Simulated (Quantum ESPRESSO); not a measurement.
# AlRh (Pm-3m): the Al L₃ absorption edge, part 3 of 3

Aim: the near-edge shape at the Al L₃ edge of AlRh (Pm-3m), and what the core hole does to it.

Quantum ESPRESSO 7.5; X-ray absorption near-edge structure, plane-wave PAW PBEsol, one-electron final states by a Lanczos continued fraction.

So far. Step 8 (Spectrum with XCH, Al atom 2): Main maxima below 24 eV (height): 0.3 eV (2.93), 4.0 eV (1.88), 6.3 eV (1.46), 11.6 eV (0.67), 16.3 eV (0.60) and 19.1 eV (0.67).  Step 8 (Spectrum with XCH, Al atom 2): The total-energy difference is 73.79 eV. Two terms are added: -0.76 eV, since the hole is spin-paired here and a spin-polarised one costs that much less in the free atom (computed apart); −0.15 eV, a third of the tabulated L₂–L₃ splitting, since the scalar-relativistic hole is their mean.

## 9. Another broadening

The final state's lifetime shortens with energy, so measured features broaden above the edge; the saved Lanczos coefficients are redrawn with a width that grows.

The input, xspectra_plot.in:

```
&input_xspectra
   calculation='xanes_dipole', edge='L3'
   prefix='x', outdir='tmp', xiabs=2, xe0=17.4104
   xonly_plot=.true., x_save_file='xanes.sav'
   xniter=3000, xcheck_conv=20, xerror=0.005
   xcoordcrys=.false., xepsilon(1)=1, xepsilon(2)=0, xepsilon(3)=0
/
&plot
   xnepoint=413, xemin=-10, xemax=45, terminator=.true., cut_occ_states=.true.
   gamma_mode='variable', gamma_energy(1)=4, gamma_energy(2)=25, gamma_value(1)=0.3, gamma_value(2)=2.5
/
&pseudos
   filecore='../Al.wfc'
/
&cut_occ
   cut_desmooth=0.1, cut_stepl=0.05, cut_stepu=0.05, cut_ierror=1e-5
/
5 5 5 0 0 0
```

Run with:

```
$ OMP_NUM_THREADS=1 xspectra.x -in xspectra_plot.in > xspectra_plot.out
```

The log of the run:

```text
     [... banner and references ...]
Reading input_file
     -------------------------------------------------------------------------

     calculation: xanes_dipole

     xonly_plot: TRUE
        => only the spectrum plot

     main plot parameters:
        cut_occ_states: TRUE
        gamma_mode:  variable
        -> first, constant up to point ( 4.00, 0.30) [eV]
        -> then, linear up to point (25.00, 2.50) [eV]
        -> finally, constant up to xemax
        xemin [eV]: -10.00
        xemax [eV]:  45.00
        xnepoint:  413
[...]
xemin [eV]: -10.00
        xemax [eV]:  45.00
        xnepoint:  413
        energy-dependent broadening parameter:
         -> first, constant up to point ( 4.00, 0.30) [eV]
         -> then, linear up to point (25.00, 2.50) [eV]
         -> finally, constant up to xemax
        Core level energy [eV]:  -72.50
         (from electron binding energy of neutral atoms in X-ray data booklet)

     Cross-section successfully written in xanes.dat

     -------------------------------------------------------------------------
                                END JOB XSpectra
     -------------------------------------------------------------------------
[key lines of the parts left out:]
Fermi level [eV]:  17.7690
```

Elapsed: 5 s, on 1 MPI rank of Intel Xeon 6975P-C (Granite Rapids), shared host; peak memory 0.05 GiB.

With a Lorentzian half width 0.3 eV up to 4 eV, rising linearly to 2.5 eV at 25 eV, the maxima are 0.3 eV (3.38) and 4.0 eV (1.96).

## 10. Reference energy of the cell

The cell and mesh change for the next run, so it gets a reference energy of its own.

The input, scf.in:

```
&control
   calculation='scf', prefix='x', pseudo_dir='../pp', outdir='tmp', tprnfor=.true.
/
&system
   ibrav=0, nat=2, ntyp=2, nbnd=14
   ecutwfc=53, ecutrho=400
   occupations='smearing', smearing='mv', degauss=0.015
/
&electrons
   conv_thr=2.0e-08, electron_maxstep=120
   mixing_beta=0.5
/
ATOMIC_SPECIES
Rh 1.0 Rh.pbesol-spn-kjpaw.UPF
Al 1.0 Al.pbesol-n-kjpaw.UPF
CELL_PARAMETERS angstrom
  2.97732247 0.00000000 0.00000000
  0.00000000 2.97732247 0.00000000
  0.00000000 0.00000000 2.97732247
ATOMIC_POSITIONS crystal
Rh   0.50000000 0.50000000 0.50000000
Al   0.00000000 0.00000000 0.00000000
K_POINTS automatic
8 8 8 0 0 0
```

Run with:

```
$ OMP_NUM_THREADS=1 mpirun --oversubscribe --bind-to none -np 4 pw.x -nk 4 -in scf.in > scf.out
```

The log of the run:

```text
     [... banner and references ...]
[banner, memory and clock lines left out]
using ibrav=0 with symmetry is DISCOURAGED, use correct ibrav instead

     G-vector sticks info

     bravais-lattice index     =            0
     lattice parameter (alat)  =       5.6263  a.u.
     unit-cell volume          =     178.1042 (a.u.)^3
     number of atoms/cell      =            2
     number of atomic types    =            2
[...]
ewald contribution        =    -164.81669187 Ry
     one-center paw contrib.   =    -275.49413457 Ry

     convergence has been achieved in   9 iterations

     Forces acting on atoms (cartesian axes, Ry/au):

     atom    1 type  1   force =     0.00000000    0.00000000    0.00000000
     atom    2 type  2   force =     0.00000000    0.00000000    0.00000000

     Total force =     0.000000     Total SCF correction =     0.000000

     XML data file, charge density, pseudopotentials, collected wavefunctions
[key lines of the parts left out:]
!    total energy              =    -504.08109795 Ry
the Fermi energy is    17.1962 ev
```

Run time: 3.9 s. Hardware: 4 MPI ranks; peak memory 0.08 GiB; 14 s of CPU time.

## 11. Cell with XCH, Al atom 2

A smaller cell brings the holes closer; here they are 3.0 Å apart.

Changed against the first core-hole run: supercell atoms from 16 to 2.

Edit scf.in of step 10 so:

```diff
@@ -4,3 +4,3 @@
 &system
-   ibrav=0, nat=2, ntyp=2, nbnd=14
+   ibrav=0, nat=2, ntyp=2, nbnd=15
    ecutwfc=53, ecutrho=400
@@ -14,3 +14,3 @@
 Rh 1.0 Rh.pbesol-spn-kjpaw.UPF
-Al 1.0 Al.pbesol-n-kjpaw.UPF
+Al0 1.0 Al.pbesol-n-kjpaw-2pch.UPF
 CELL_PARAMETERS angstrom
@@ -21,3 +21,3 @@
 Rh   0.50000000 0.50000000 0.50000000
-Al   0.00000000 0.00000000 0.00000000
+Al0  0.00000000 0.00000000 0.00000000
 K_POINTS automatic
```

The log of the run:

```text
     [... banner and references ...]
[banner, memory and clock lines left out]
using ibrav=0 with symmetry is DISCOURAGED, use correct ibrav instead

     G-vector sticks info

     bravais-lattice index     =            0
     lattice parameter (alat)  =       5.6263  a.u.
     unit-cell volume          =     178.1042 (a.u.)^3
     number of atoms/cell      =            2
     number of atomic types    =            2
[...]
ewald contribution        =    -173.19283674 Ry
     one-center paw contrib.   =    -273.66663959 Ry

     convergence has been achieved in   7 iterations

     Forces acting on atoms (cartesian axes, Ry/au):

     atom    1 type  1   force =     0.00000000    0.00000000    0.00000000
     atom    2 type  2   force =     0.00000000    0.00000000    0.00000000

     Total force =     0.000000     Total SCF correction =     0.000000

     XML data file, charge density, pseudopotentials, collected wavefunctions
[key lines of the parts left out:]
!    total energy              =    -505.23833609 Ry
the Fermi energy is    18.6461 ev
```

Wall time 3.4 s (4 MPI ranks); peak memory 0.08 GiB; 13 s of CPU time.

## 12. Spectrum with XCH, Al atom 2

Changed against the first core-hole run: supercell atoms from 16 to 2.

The input, xspectra.in:

```
&input_xspectra
   calculation='xanes_dipole', edge='L3'
   prefix='x', outdir='tmp', xiabs=2, xe0=18.6461
   xonly_plot=.false., x_save_file='xanes.sav'
   xniter=3000, xcheck_conv=20, xerror=0.005
   xcoordcrys=.false., xepsilon(1)=1, xepsilon(2)=0, xepsilon(3)=0
/
&plot
   xnepoint=413, xemin=-10, xemax=45, terminator=.true., cut_occ_states=.true.
   xgamma=0.4
/
&pseudos
   filecore='../Al.wfc'
/
&cut_occ
   cut_desmooth=0.1, cut_stepl=0.05, cut_stepu=0.05, cut_ierror=1e-5
/
10 10 10 0 0 0
```

Run with:

```
$ OMP_NUM_THREADS=1 mpirun --oversubscribe --bind-to none -np 4 xspectra.x -nk 4 -in xspectra.in > xspectra.out
```

The log of the run:

```text
     [... banner and references ...]
Reading input_file

     calculation: xanes_dipole

     xepsilon  [cartesian coordinates]:   1.000000   0.000000   0.000000

     xonly_plot: FALSE
        => complete calculation: Lanczos + spectrum plot

     filecore (core-wavefunction file): ../Al.wfc

     main plot parameters:
        cut_occ_states: TRUE
        gamma_mode:  constant
        -> using xgamma [eV]:  0.40
        xemin [eV]: -10.00
        xemax [eV]:  45.00
        xnepoint:  413
        xe0 [eV]:  18.646100 (energy zero read in input file)

[...]
Results of STEP 1 successfully written in x_save_file
     x_save_file name:
     ->  xanes.sav
     x_save_file version:  2

     ... End STEP 1 ...

     ... Begin STEP 2 ...

     The spectrum is calculated using the following parameters:
        xe0 [eV]:   18.6461
        the occupied states are elimintate from the spectrum
        xemin [eV]: -10.00
        xemax [eV]:  45.00
        xnepoint:  413
        constant broadening parameter [eV]:    0.400
        Core level energy [eV]:  -72.50
         (from electron binding energy of neutral atoms in X-ray data booklet)

     Cross-section successfully written in xanes.dat

     ... End STEP 2 ...

                                END JOB XSpectra
```

Wall time 47 s (4 MPI ranks); peak memory 0.16 GiB.

These settings depart from the first run's and aren't meant as converged.

Against the first run the r.m.s. difference is 30 %. Another feature, at 2.3 eV (2.16), becomes the highest below 16 eV; the one at 0.3 eV (2.93) is now at 0.3 eV (2.09).

```tsv
E (eV)	first run	this run
-2.0	0.14	0.12
-0.5	0.80	0.60
1.0	2.09	1.69
2.5	1.04	2.15
4.0	1.88	1.78
5.5	1.39	1.69
7.0	1.36	0.96
8.5	0.95	0.78
10.0	0.72	0.84
11.5	0.67	0.60
13.0	0.56	0.56
14.5	0.53	0.59
16.0	0.57	0.46
17.5	0.54	0.31
19.0	0.64	0.65
20.5	0.44	0.43
22.0	0.41	0.34
23.5	0.32	0.25
25.0	0.22	0.38
26.5	0.34	0.37
28.0	0.42	0.35
29.5	0.40	0.39
31.0	0.31	0.40
```

## 13. What the core hole does

Both curves are counted from their own zero, so only the shift of weight within the empty states shows.

```tsv
E (eV)	no hole	XCH
-2.0	0.12	0.14
-1.0	0.29	0.37
0.0	1.74	2.12
1.0	2.26	2.09
2.0	1.24	1.19
3.0	0.91	1.11
4.0	1.70	1.88
5.0	1.53	1.58
6.0	1.29	1.41
7.0	1.42	1.36
8.0	1.03	1.01
9.0	0.94	0.85
10.0	0.68	0.72
11.0	0.65	0.61
12.0	0.66	0.64
13.0	0.59	0.56
14.0	0.51	0.52
15.0	0.54	0.56
16.0	0.53	0.57
17.0	0.62	0.57
18.0	0.55	0.57
19.0	0.58	0.64
20.0	0.49	0.46
21.0	0.44	0.42
22.0	0.37	0.41
23.0	0.33	0.29
24.0	0.35	0.37
25.0	0.26	0.22
26.0	0.26	0.31
27.0	0.35	0.38
28.0	0.41	0.42
29.0	0.39	0.40
30.0	0.37	0.35
31.0	0.32	0.31
32.0	0.28	0.29
```

With each curve scaled to its own mean, the area from −2 to 6 eV with the hole is 11.1 against 10.6, and the centre of weight from −1 to 20 eV moves by -0.2 eV (first and strongest maxima below 20 eV: 0.5 eV (2.87), 4.6 eV (1.87) and 6.8 eV (1.45) without the hole, 0.3 eV (2.93), 4.0 eV (1.88) and 6.3 eV (1.46) with it), a small effect on these measures.

## 14. Runs not followed above

These runs aren't followed: redraws of a spectrum that repeat one shown, runs with a planted fault or a state judged unsound, or a program's part that gave no sound spectrum.

| program | step | status | elapsed |
| --- | --- | --- | --- |
| Quantum ESPRESSO | spectrum with XCH, other settings | converged | 2.6 min |

## 15. Results

```yaml
absorber_and_edge: Al L₃, atom 2 of the ground-state input (counted from 1)
surroundings: 8 Rh at 2.58 Å and 6 Al at 2.98 Å (cube and octahedron, as in bcc, site symmetry m-3m)
highest_intensity_below_16_ev: 0.3 eV above the zero, height 2.93
photon_energy_of_the_zero_with_the_added_terms: 72.9 eV (raw 73.8 eV; uncertain by a few eV)
```

What this shows: The Al L₃ edge of atom 2, with 8 Rh at 2.58 Å and 6 Al at 2.98 Å (cube and octahedron, as in bcc, site symmetry m-3m), has its highest intensity of the first 16 eV at 0.3 eV above the zero, near 73 eV in photon energy (uncertain by a few eV), 2.9 times the mean level of the first 20 eV (Lorentzian half width 0.4 eV). With each curve scaled to its own mean, the area from −2 to 6 eV with the hole is 11.1 against 10.6, and the centre of weight from −1 to 20 eV moves by -0.2 eV (first and strongest maxima below 20 eV: 0.5 eV (2.87), 4.6 eV (1.87) and 6.8 eV (1.45) without the hole, 0.3 eV (2.93), 4.0 eV (1.88) and 6.3 eV (1.46) with it), a small effect on these measures. A cell with holes 3.0 Å apart changes the curve by 30 % r.m.s. (30 % after the best shift). Only the L₃ part is meant: spin–orbit coupling of the core level isn't computed and the L₂ copy isn't added. The holes are only 6.0 Å apart, so the shape is probably not converged with cell size; no larger cell was run here. The structure is a computed Materials Project entry and may be a hypothetical form.

[Banner, clock and machine lines of the logs are left out without a mark of their own.]

[Logs are printed without paths, hosts, clocks, repeated set-up lines and the standing remarks that a program may print on its own settings, such as how far it seeks lower states.]

[Hosts, paths, dates, database ids (printed as entryN), source tags and the programs' standing remarks are cut or masked in the printed files.]

[Lists of maxima count a maximum above −3 eV only where it reaches 4 % of the highest in the window and stands out from its surroundings by 2 % of it (1.5 % where it reaches 55 %); shoulders and weaker maxima are passed over, and of the rest the first, up to two pre-edge ones and the few strongest are named.]
